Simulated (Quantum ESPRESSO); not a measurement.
# CaMn2P2: parallel and opposed starts

A self-consistent run ends on one state, which hangs on the start. Several orders of CaMn2P2 are started in Quantum ESPRESSO and their energies compared.

Method: PBEsol; plane waves with GBRV 1.5 PBEsol potentials, no spin-orbit coupling, in Quantum ESPRESSO 7.5.

## (1) The starting structure

It takes space group P-3m1 (No. 164, trigonal). The conventional cell has a = 3.795 Å, b = 3.795 Å, c = 6.782 Å, α = 90.00°, β = 90.00°, γ = 120.00°. Ca has 6 P at 2.91 Å nearest. Mn has 4 P at 2.27 to 2.30 Å nearest. Nearest to P lie 4 Mn at 2.27 to 2.30 Å and 3 Ca at 2.91 Å. Farther neighbours are not listed.

The cell comes from Materials Project 2023-11-01, a database of computed structures, and need not be the stable phase.

## (2) Start 1: ferro ++

The signs are those of the starting moments on the seeded atoms, the atoms that are given a moment.

File pw.in:

```
&CONTROL
  calculation = 'scf'
  prefix = 'pwscf'
  outdir = './tmp'
  pseudo_dir = './pseudo'
  disk_io = 'nowf'
/
&SYSTEM
  ibrav = 0
  celldm(1) = 8
  nat = 5
  ntyp = 3
  ecutwfc = 40
  ecutrho = 280
  nbnd = 38
  occupations = 'smearing'
  smearing = 'fd'
  degauss = 0.0110248
  nspin = 2
  starting_magnetization(1) = 0
  starting_magnetization(2) = 0.2333
  starting_magnetization(3) = 0
/
&ELECTRONS
  conv_thr = 1d-08
  electron_maxstep = 150
  mixing_beta = 0.3
/
ATOMIC_SPECIES
Ca     40.0780 ca_pbesol_v1.uspp.F.UPF
Mn     54.9380 mn_pbesol_v1.5.uspp.F.UPF
P      30.9738 p_pbesol_v1.5.uspp.F.UPF
CELL_PARAMETERS alat
   0.8963336499612    0.0000000000000    0.0000000000000
  -0.4481668249806    0.7762477111383    0.0000000000000
   0.0000000000000    0.0000000000000    1.6019548509155
ATOMIC_POSITIONS crystal
Ca      0.0000000000    0.0000000000    0.0000000000
Mn      0.3333333300    0.6666666700    0.6166500000
Mn      0.6666666700    0.3333333300    0.3833500000
P       0.6666666700    0.3333333300    0.7180050000
P       0.3333333300    0.6666666700    0.2819950000
K_POINTS automatic
10 10 6 0 0 0
```

Run with:

```bash
OMP_NUM_THREADS=1 mpirun -n 4 pw.x -nk 4 -in pw.in > pw.out
```

Output:

```text
Program PWSCF v.7.5 starts

     Message from routine setup:
     using ibrav=0 with symmetry is DISCOURAGED, use correct ibrav instead

     K-points division:     npool     =       4
     Subspace diagonalization in iterative solution of the eigenvalue problem:

     G-vector sticks info
     --------------------
     sticks:   dense  smooth     PW     G-vecs:    dense   smooth      PW
     Sum        1003     571    163                44991    19485    3143

     Using Slab Decomposition

     bravais-lattice index     =            0
     lattice parameter (alat)  =       8.0000  a.u.
     unit-cell volume          =     570.6769 (a.u.)^3
     number of atoms/cell      =            5
     number of atomic types    =            3
     number of electrons       =        50.00
     number of Kohn-Sham states=           38
     kinetic-energy cutoff     =      40.0000  Ry
     charge density cutoff     =     280.0000  Ry
     scf convergence threshold =      1.0E-08
     mixing beta               =       0.3000
     number of iterations used =            8  plain     mixing
     Exchange-correlation= SLA  PW   PSX  PSC
                           (   1   4  10   8   0   0   0)

     celldm(1)=   8.000000  celldm(2)=   0.000000  celldm(3)=   0.000000
     celldm(4)=   0.000000  celldm(5)=   0.000000  celldm(6)=   0.000000

     crystal axes: (cart. coord. in units of alat)
               a(1) = (   0.896334   0.000000   0.000000 )
               a(2) = (  -0.448167   0.776248   0.000000 )
               a(3) = (   0.000000   0.000000   1.601955 )

     reciprocal axes: (cart. coord. in units 2 pi/alat)
               b(1) = (  1.115656  0.644124 -0.000000 )
               b(2) = (  0.000000  1.288249  0.000000 )
               b(3) = (  0.000000 -0.000000  0.624237 )

     PseudoPot. # 1 for Ca read from file:
     ca_pbesol_v1.uspp.F.UPF
     Pseudo is Ultrasoft + core correction, Zval = 10.0
     Generated by new atomic code, or converted to UPF format
     Using radial grid of  845 points,  6 beta functions with:
                l(1) =   0
                l(2) =   0
                l(3) =   1
                l(4) =   1
                l(5) =   2
                l(6) =   2
     Q(r) pseudized with  8 coefficients,  rinner =    1.500   1.500   1.500
                                                       1.500   1.500

     PseudoPot. # 2 for Mn read from file:
     mn_pbesol_v1.5.uspp.F.UPF
     Pseudo is Ultrasoft + core correction, Zval = 15.0
     Generated by new atomic code, or converted to UPF format
     Using radial grid of  859 points,  6 beta functions with:
                l(1) =   0
                l(2) =   0
                l(3) =   1
                l(4) =   1
                l(5) =   2
                l(6) =   2
     Q(r) pseudized with  8 coefficients,  rinner =    0.950   0.950   0.950
                                                       0.950   0.950

     PseudoPot. # 3 for P  read from file:
     p_pbesol_v1.5.uspp.F.UPF
     Pseudo is Ultrasoft + core correction, Zval =  5.0
     Generated by new atomic code, or converted to UPF format
     Using radial grid of  903 points,  6 beta functions with:
                l(1) =   0
                l(2) =   0
                l(3) =   1
                l(4) =   1
                l(5) =   2
                l(6) =   2
     Q(r) pseudized with  8 coefficients,  rinner =    1.300   1.300   1.300
                                                       1.300   1.300

     atomic species   valence    mass     pseudopotential
     Ca               10.00    40.07800     Ca( 1.00)
     Mn               15.00    54.93800     Mn( 1.00)
     P                 5.00    30.97380     P ( 1.00)

     Starting magnetic structure
     atomic species   magnetization
     Ca              0.000
     Mn              0.233
     P               0.000

     12 Sym. Ops., with inversion, found

   Cartesian axes

     site n.     atom                  positions (alat units)
         1        Ca     tau(   1) = (   0.0000000   0.0000000   0.0000000  )
         2        Mn     tau(   2) = (  -0.0000000   0.5174985   0.9878455  )
         3        Mn     tau(   3) = (   0.4481668   0.2587492   0.6141094  )
         4        P      tau(   4) = (   0.4481668   0.2587492   1.1502116  )
         5        P      tau(   5) = (  -0.0000000   0.5174985   0.4517433  )

     number of k points=    72  Fermi-Dirac smearing, width (Ry)=  0.0110
                       cart. coord. in units 2pi/alat
        k(    1) = (   0.0000000   0.0000000   0.0000000), wk =   0.0016667
        k(    2) = (   0.0000000   0.0000000   0.1040396), wk =   0.0033333
        k(    3) = (   0.0000000   0.0000000   0.2080791), wk =   0.0033333
        k(    4) = (   0.0000000   0.0000000  -0.3121187), wk =   0.0016667
        k(    5) = (   0.0000000   0.1288249   0.0000000), wk =   0.0100000
        [... 67 further k-points ...]

     Dense  grid:    44991 G-vectors     FFT dimensions: (  40,  40,  72)

     Smooth grid:    19485 G-vectors     FFT dimensions: (  30,  30,  54)

     Check: negative core charge=   -0.000031
     Generating pointlists ...
     new r_m :   0.2834 (alat units)  2.2669 (a.u.) for type    1
     new r_m :   0.2211 (alat units)  1.7691 (a.u.) for type    2
     new r_m :   0.2211 (alat units)  1.7691 (a.u.) for type    3

     Initial potential from superposition of free atoms

     starting charge      48.9944, renormalised to      50.0000
     Starting wfcs are   44 randomized atomic wfcs

     Self-consistent Calculation

     iteration #  1     ecut=    40.00 Ry     beta= 0.30
     Davidson diagonalization with overlap
     ethr =  1.00E-02,  avg # of iterations =  3.8

     total energy              =    -527.77838912 Ry
     estimated scf accuracy    <       1.78294870 Ry

     total magnetization       =     4.42 Bohr mag/cell
     absolute magnetization    =     4.84 Bohr mag/cell

     iteration #  2     ecut=    40.00 Ry     beta= 0.30
     Davidson diagonalization with overlap
     ethr =  3.57E-03,  avg # of iterations =  2.5

     total energy              =    -527.93502837 Ry
     estimated scf accuracy    <       1.85688880 Ry

     total magnetization       =     4.24 Bohr mag/cell
     absolute magnetization    =     4.90 Bohr mag/cell

     iteration #  3     ecut=    40.00 Ry     beta= 0.30
     Davidson diagonalization with overlap
     ethr =  3.57E-03,  avg # of iterations =  1.1

     total energy              =    -528.19043303 Ry
     estimated scf accuracy    <       0.24942294 Ry

     total magnetization       =     4.64 Bohr mag/cell
     absolute magnetization    =     5.16 Bohr mag/cell

     [... further iterations left out ...]

     iteration # 11     ecut=    40.00 Ry     beta= 0.30
     Davidson diagonalization with overlap
     ethr =  2.72E-08,  avg # of iterations =  2.4

     total energy              =    -528.22828300 Ry
     estimated scf accuracy    <       0.00000735 Ry

     total magnetization       =     3.74 Bohr mag/cell
     absolute magnetization    =     4.22 Bohr mag/cell

     iteration # 12     ecut=    40.00 Ry     beta= 0.30
     Davidson diagonalization with overlap
     ethr =  1.47E-08,  avg # of iterations =  1.5

     total energy              =    -528.22828372 Ry
     estimated scf accuracy    <       0.00000015 Ry

     total magnetization       =     3.74 Bohr mag/cell
     absolute magnetization    =     4.22 Bohr mag/cell

     iteration # 13     ecut=    40.00 Ry     beta= 0.30
     Davidson diagonalization with overlap
     ethr =  2.99E-10,  avg # of iterations =  4.5

     total energy              =    -528.22828398 Ry
     estimated scf accuracy    <       0.00000008 Ry

     total magnetization       =     3.74 Bohr mag/cell
     absolute magnetization    =     4.23 Bohr mag/cell

     iteration # 14     ecut=    40.00 Ry     beta= 0.30
     Davidson diagonalization with overlap
     ethr =  1.66E-10,  avg # of iterations =  2.4

     Magnetic moment per site  (integrated on atomic sphere of radius R)
     atom   1 (R=0.283)  charge=  8.3565  magn= -0.0036
     atom   2 (R=0.221)  charge= 12.8528  magn=  1.7969
     atom   3 (R=0.221)  charge= 12.8528  magn=  1.7969
     atom   4 (R=0.221)  charge=  2.6790  magn= -0.0733
     atom   5 (R=0.221)  charge=  2.6790  magn= -0.0733

     End of self-consistent calculation

     Number of k-points >= 100: set verbosity='high' to print the bands.

     the Fermi energy is    10.9049 ev

!    total energy              =    -528.22828410 Ry
     estimated scf accuracy    <          4.0E-09 Ry
     smearing contrib. (-TS)   =      -0.01978374 Ry
     internal energy E=F+TS    =    -528.20850035 Ry

     The total energy is F=E-TS. E is the sum of the following terms:
     one-electron contribution =    -340.20268557 Ry
     hartree contribution      =     188.50966373 Ry
     xc contribution           =     -76.34437088 Ry
     ewald contribution        =    -300.17110763 Ry

     total magnetization       =     3.74 Bohr mag/cell
     absolute magnetization    =     4.22 Bohr mag/cell

     convergence has been achieved in  14 iterations

=------------------------------------------------------------------------------=
   JOB DONE.
=------------------------------------------------------------------------------=
```

It took 1.9 min on 4 MPI ranks of Intel Xeon at 2.70GHz, shared host; peak memory 0.67 GiB; 7.7 min of CPU time.

Spin moment in the atom's sphere by atom:

```csv
atom,spin moment in the atom's sphere (μB)
Ca1,0.00
Mn2,1.80
Mn3,1.80
P4,-0.07
P5,-0.07
```

Read from the output:

| Item | Value |
| --- | --- |
| smearing term TS | 0.2692 eV |
| magnetization | 3.739 μB |
| absolute magnetization | 4.222 μB |
| final state | ferromagnetic |

## (3) Start 2: antiferro +−

Edit pw.in of step 2 so:

```diff
@@ -11,6 +11,6 @@
   nat = 5
-  ntyp = 3
+  ntyp = 4
   ecutwfc = 40
   ecutrho = 280
-  nbnd = 38
+  nbnd = 34
   occupations = 'smearing'
@@ -21,3 +21,4 @@
   starting_magnetization(2) = 0.2333
-  starting_magnetization(3) = 0
+  starting_magnetization(3) = -0.2333
+  starting_magnetization(4) = 0
 /
@@ -30,3 +31,4 @@
 Ca     40.0780 ca_pbesol_v1.uspp.F.UPF
-Mn     54.9380 mn_pbesol_v1.5.uspp.F.UPF
+Mn1    54.9380 mn_pbesol_v1.5.uspp.F.UPF
+Mn2    54.9380 mn_pbesol_v1.5.uspp.F.UPF
 P      30.9738 p_pbesol_v1.5.uspp.F.UPF
@@ -38,4 +40,4 @@
 Ca      0.0000000000    0.0000000000    0.0000000000
-Mn      0.3333333300    0.6666666700    0.6166500000
-Mn      0.6666666700    0.3333333300    0.3833500000
+Mn1     0.3333333300    0.6666666700    0.6166500000
+Mn2     0.6666666700    0.3333333300    0.3833500000
 P       0.6666666700    0.3333333300    0.7180050000
```

Output:

```text
[banner, memory and clock lines left out]
Program PWSCF v.7.5 starts

     Message from routine setup:
     using ibrav=0 with symmetry is DISCOURAGED, use correct ibrav instead

     bravais-lattice index     =            0
     lattice parameter (alat)  =       8.0000  a.u.
     unit-cell volume          =     570.6769 (a.u.)^3
     number of atoms/cell      =            5
     number of atomic types    =            4
     number of electrons       =        50.00
     number of Kohn-Sham states=           34
     kinetic-energy cutoff     =      40.0000  Ry
     charge density cutoff     =     280.0000  Ry
     scf convergence threshold =      1.0E-08
     mixing beta               =       0.3000
     number of iterations used =            8  plain     mixing
     Exchange-correlation= SLA  PW   PSX  PSC
                           (   1   4  10   8   0   0   0)

     celldm(1)=   8.000000  celldm(2)=   0.000000  celldm(3)=   0.000000
     celldm(4)=   0.000000  celldm(5)=   0.000000  celldm(6)=   0.000000

     crystal axes: (cart. coord. in units of alat)
               a(1) = (   0.896334   0.000000   0.000000 )
               a(2) = (  -0.448167   0.776248   0.000000 )
               a(3) = (   0.000000   0.000000   1.601955 )

     reciprocal axes: (cart. coord. in units 2 pi/alat)
               b(1) = (  1.115656  0.644124 -0.000000 )
               b(2) = (  0.000000  1.288249  0.000000 )
               b(3) = (  0.000000 -0.000000  0.624237 )

     PseudoPot. # 1 for Ca read from file:
     ca_pbesol_v1.uspp.F.UPF
     Pseudo is Ultrasoft + core correction, Zval = 10.0

     PseudoPot. # 2 for Mn read from file:
     mn_pbesol_v1.5.uspp.F.UPF
     Pseudo is Ultrasoft + core correction, Zval = 15.0

     PseudoPot. # 3 for Mn read from file:
     mn_pbesol_v1.5.uspp.F.UPF
     Pseudo is Ultrasoft + core correction, Zval = 15.0

     PseudoPot. # 4 for P  read from file:
     p_pbesol_v1.5.uspp.F.UPF
     Pseudo is Ultrasoft + core correction, Zval =  5.0

     atomic species   valence    mass     pseudopotential
     Ca               10.00    40.07800     Ca( 1.00)
     Mn1              15.00    54.93800     Mn( 1.00)
     Mn2              15.00    54.93800     Mn( 1.00)
     P                 5.00    30.97380     P ( 1.00)

     Starting magnetic structure
     atomic species   magnetization
     Ca              0.000
     Mn1             0.233
     Mn2            -0.233
     P               0.000

      6 Sym. Ops. (no inversion) found

   Cartesian axes

     site n.     atom                  positions (alat units)
         1        Ca     tau(   1) = (   0.0000000   0.0000000   0.0000000  )
         2        Mn1    tau(   2) = (  -0.0000000   0.5174985   0.9878455  )
         3        Mn2    tau(   3) = (   0.4481668   0.2587492   0.6141094  )
         4        P      tau(   4) = (   0.4481668   0.2587492   1.1502116  )
         5        P      tau(   5) = (  -0.0000000   0.5174985   0.4517433  )

     number of k points=    72  Fermi-Dirac smearing, width (Ry)=  0.0110
                       cart. coord. in units 2pi/alat
        k(    1) = (   0.0000000   0.0000000   0.0000000), wk =   0.0016667
        k(    2) = (   0.0000000   0.0000000   0.1040396), wk =   0.0033333
        k(    3) = (   0.0000000   0.0000000   0.2080791), wk =   0.0033333
        k(    4) = (   0.0000000   0.0000000  -0.3121187), wk =   0.0016667
        k(    5) = (   0.0000000   0.1288249   0.0000000), wk =   0.0100000
        [... 67 further k-points ...]

     Dense  grid:    44991 G-vectors     FFT dimensions: (  40,  40,  72)

     Smooth grid:    19485 G-vectors     FFT dimensions: (  30,  30,  54)

     Check: negative core charge=   -0.000031
     Generating pointlists ...
     new r_m :   0.2834 (alat units)  2.2669 (a.u.) for type    1
     new r_m :   0.2211 (alat units)  1.7691 (a.u.) for type    2
     new r_m :   0.2211 (alat units)  1.7691 (a.u.) for type    3
     new r_m :   0.2211 (alat units)  1.7691 (a.u.) for type    4

     Initial potential from superposition of free atoms

     starting charge      48.9944, renormalised to      50.0000
     Starting wfcs are   44 randomized atomic wfcs

     Self-consistent Calculation

     iteration #  1     ecut=    40.00 Ry     beta= 0.30
     Davidson diagonalization with overlap
     ethr =  1.00E-02,  avg # of iterations =  2.8

     total energy              =    -527.89348976 Ry
     estimated scf accuracy    <       1.49975665 Ry

     total magnetization       =     0.00 Bohr mag/cell
     absolute magnetization    =     5.67 Bohr mag/cell

     iteration #  2     ecut=    40.00 Ry     beta= 0.30
     Davidson diagonalization with overlap
     ethr =  3.00E-03,  avg # of iterations =  2.5

     total energy              =    -528.04006560 Ry
     estimated scf accuracy    <       1.08838874 Ry

     total magnetization       =     0.00 Bohr mag/cell
     absolute magnetization    =     5.40 Bohr mag/cell

     [... further iterations left out ...]

     iteration # 16     ecut=    40.00 Ry     beta= 0.30
     Davidson diagonalization with overlap
     ethr =  4.87E-11,  avg # of iterations =  4.5

     total energy              =    -528.22979014 Ry
     estimated scf accuracy    <       0.00000010 Ry

     total magnetization       =     0.00 Bohr mag/cell
     absolute magnetization    =     5.29 Bohr mag/cell

     iteration # 17     ecut=    40.00 Ry     beta= 0.30
     Davidson diagonalization with overlap
     ethr =  4.87E-11,  avg # of iterations =  1.1

     Magnetic moment per site  (integrated on atomic sphere of radius R)
     atom   1 (R=0.283)  charge=  8.3533  magn= -0.0000
     atom   2 (R=0.221)  charge= 12.8480  magn=  2.2388
     atom   3 (R=0.221)  charge= 12.8480  magn= -2.2387
     atom   4 (R=0.221)  charge=  2.6951  magn= -0.0247
     atom   5 (R=0.221)  charge=  2.6951  magn=  0.0247

     End of self-consistent calculation

     Number of k-points >= 100: set verbosity='high' to print the bands.

     the Fermi energy is    10.9501 ev

!    total energy              =    -528.22979014 Ry
     estimated scf accuracy    <          4.0E-09 Ry
     smearing contrib. (-TS)   =      -0.02057769 Ry
     internal energy E=F+TS    =    -528.20921246 Ry

     The total energy is F=E-TS. E is the sum of the following terms:
     one-electron contribution =    -340.11982268 Ry
     hartree contribution      =     188.53117514 Ry
     xc contribution           =     -76.44945728 Ry
     ewald contribution        =    -300.17110763 Ry

     total magnetization       =     0.00 Bohr mag/cell
     absolute magnetization    =     5.29 Bohr mag/cell

     convergence has been achieved in  17 iterations
```

Elapsed: 2.1 min, on 4 MPI ranks; peak memory 0.66 GiB.

Spin moment in the atom's sphere by atom:

```csv
atom,spin moment in the atom's sphere (μB)
Ca1,0.00
Mn2,2.24
Mn3,-2.24
P4,-0.02
P5,0.02
```

Read from the output:

- smearing term TS: 0.2800 eV
- magnetization: 0 μB
- absolute magnetization: 5.287 μB
- final state: antiferromagnetic

(Continued in part 2 of 2.)

[Logs and program files are shortened in this print: banners, set-up blocks, solver, clock and traceback lines can be left out without a mark of their own.]

[Logs are printed without paths, hosts, clocks, repeated set-up lines and the standing remarks that a program may print on its own settings, such as how far it seeks lower states.]

[Hosts, paths, dates, database ids (printed as entryN), source tags and the programs' standing remarks are cut or masked in the printed files.]

[Where a cell is said to come from a database of computed structures, the database is the Materials Project.]
